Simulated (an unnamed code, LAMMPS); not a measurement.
# Settings and their price: Mg2+ triflate in trimethyl phosphate and diglyme at 440 K (131 atoms)

Density of this cell: 1.12 g/cm³. The cell holds 131 atoms: 26 C, 28 O, 64 H, 4 P, 2 S, 6 F and 1 Mg. Cell: a = 11.943 Å, b = 11.943 Å, c = 11.943 Å, α = 90.0°, β = 90.0°, γ = 90.0°. 4 trimethyl phosphate, 2 diglyme, 1 Mg2+, 2 triflate placed at random, at 1.12 g/cm³; overlaps pushed apart, then 10 ps at 550 K with divalent ions of Li, Roberts, Chakravorty and Merz (J. Chem. Theory Comput. 9, 2733 (2013)); MMFF94 bonds, angles, torsions, charges and radii (Halgren, J. Comput. Chem. 17, 490 (1996)) in harmonic and 12-6 forms; charges of ions scaled by 0.8. Snapshot after 30 ps at 440 K and fixed volume.

Geometry: as built.

Reference run: Kohn-Sham DFT, PBE+D3(BJ), PAW (set soft_2), plane waves (unnamed code), cutoff 420 eV, Γ point, fermi-dirac smearing of 0.05 eV.

```
r.m.s. force component                           : 1.056 eV/Å
pressure                                         : 1.198 GPa
gap (highest filled to lowest empty level) : 4.321 eV
SCF cycles                                       : 11
time                                             : 24 s on 4 threads of Arm Neoverse V2, shared host
```

Q: Estimate how much each variant changes the results, and its time and memory.
- rPW86 exchange with PBE correlation+rVV10
- support functions low
- cutoff 500 eV
- functional RPBE+D3(BJ)
- scf.convergence.dr2_threshold = 1e-11

Differences are against the plane-wave reference (Kohn-Sham DFT, PBE+D3(BJ), PAW (set soft_2), plane waves), whose r.m.s. force component is 1.06 eV/Å. Energies are set beside the reference only for runs with its functional, potentials and electron count. The program adds a Pulay correction for the finite basis to its stress, so pressure follows the cutoff otherwise than in a code without one. Times are for 4 threads of Arm Neoverse V2, shared host. The reference's time includes ELF and grids, which some other runs skip.

| run | Δ force, r.m.s. (meV/Å) | share of r.m.s. force (%) | Δ energy (meV/atom) | Δ pressure (GPa) | Δ gap (eV) | cycles | time | host memory (GiB) |
| --- | --- | --- | --- | --- | --- | --- | --- | --- |
| reference | - | - | - | - | - | 11 | 24 s | 2.0 |
| rPW86 exchange with PBE correlation+rVV10 | 133 | 12.6 | - | 0.662 | -0.181 | 11 | 37 s | 2.6 |
| support functions low | 5.41 | 0.512 | -4.47 | -0.0216 | -3.0e-4 | 16 | 3.1 min | 3.6 |
| cutoff 500 eV | 4.04 | 0.382 | -2.94 | -0.0134 | 0.0011 | 11 | 29 s | 2.6 |
| functional RPBE+D3(BJ) | 84.9 | 8.04 | - | 0.272 | -0.064 | 11 | 25 s | 2.0 |
| scf.convergence.dr2_threshold = 1e-11 | 0.011 | 0.001 | 0 | 0 | 0 | 16 | 28 s | 2.0 |

Among the changes of functional, dispersion, potentials or spin set against this reference, rPW86 exchange with PBE correlation+rVV10 moves the forces most, by 133 meV/Å r.m.s. (13 %). Among numerical settings the force difference runs from 0.011 meV/Å (scf.convergence.dr2_threshold = 1e-11) to 5.4 meV/Å (support functions low). At 131 atoms the run with support functions low takes roughly 7.7 times the time of plane waves (whose run also made extra analyses, so the like-for-like ratio is larger), in 16 SCF cycles against 11. Differences between support functions and plane waves include what basis error the plane-wave run still has. 

[Logs are printed without paths, hosts, clocks, repeated set-up lines and the standing remarks that a program may print on its own settings, such as how far it seeks lower states.]

[Hosts, paths, dates, database ids (printed as entryN), source tags and the programs' standing remarks are cut or masked in the printed files.]

[The MMFF94 radii named for the starting cell were scaled by 0.96; in molecules described by MMFF94, hydrogen bound to N, O or S took a small fixed 12-6 site in their place.]
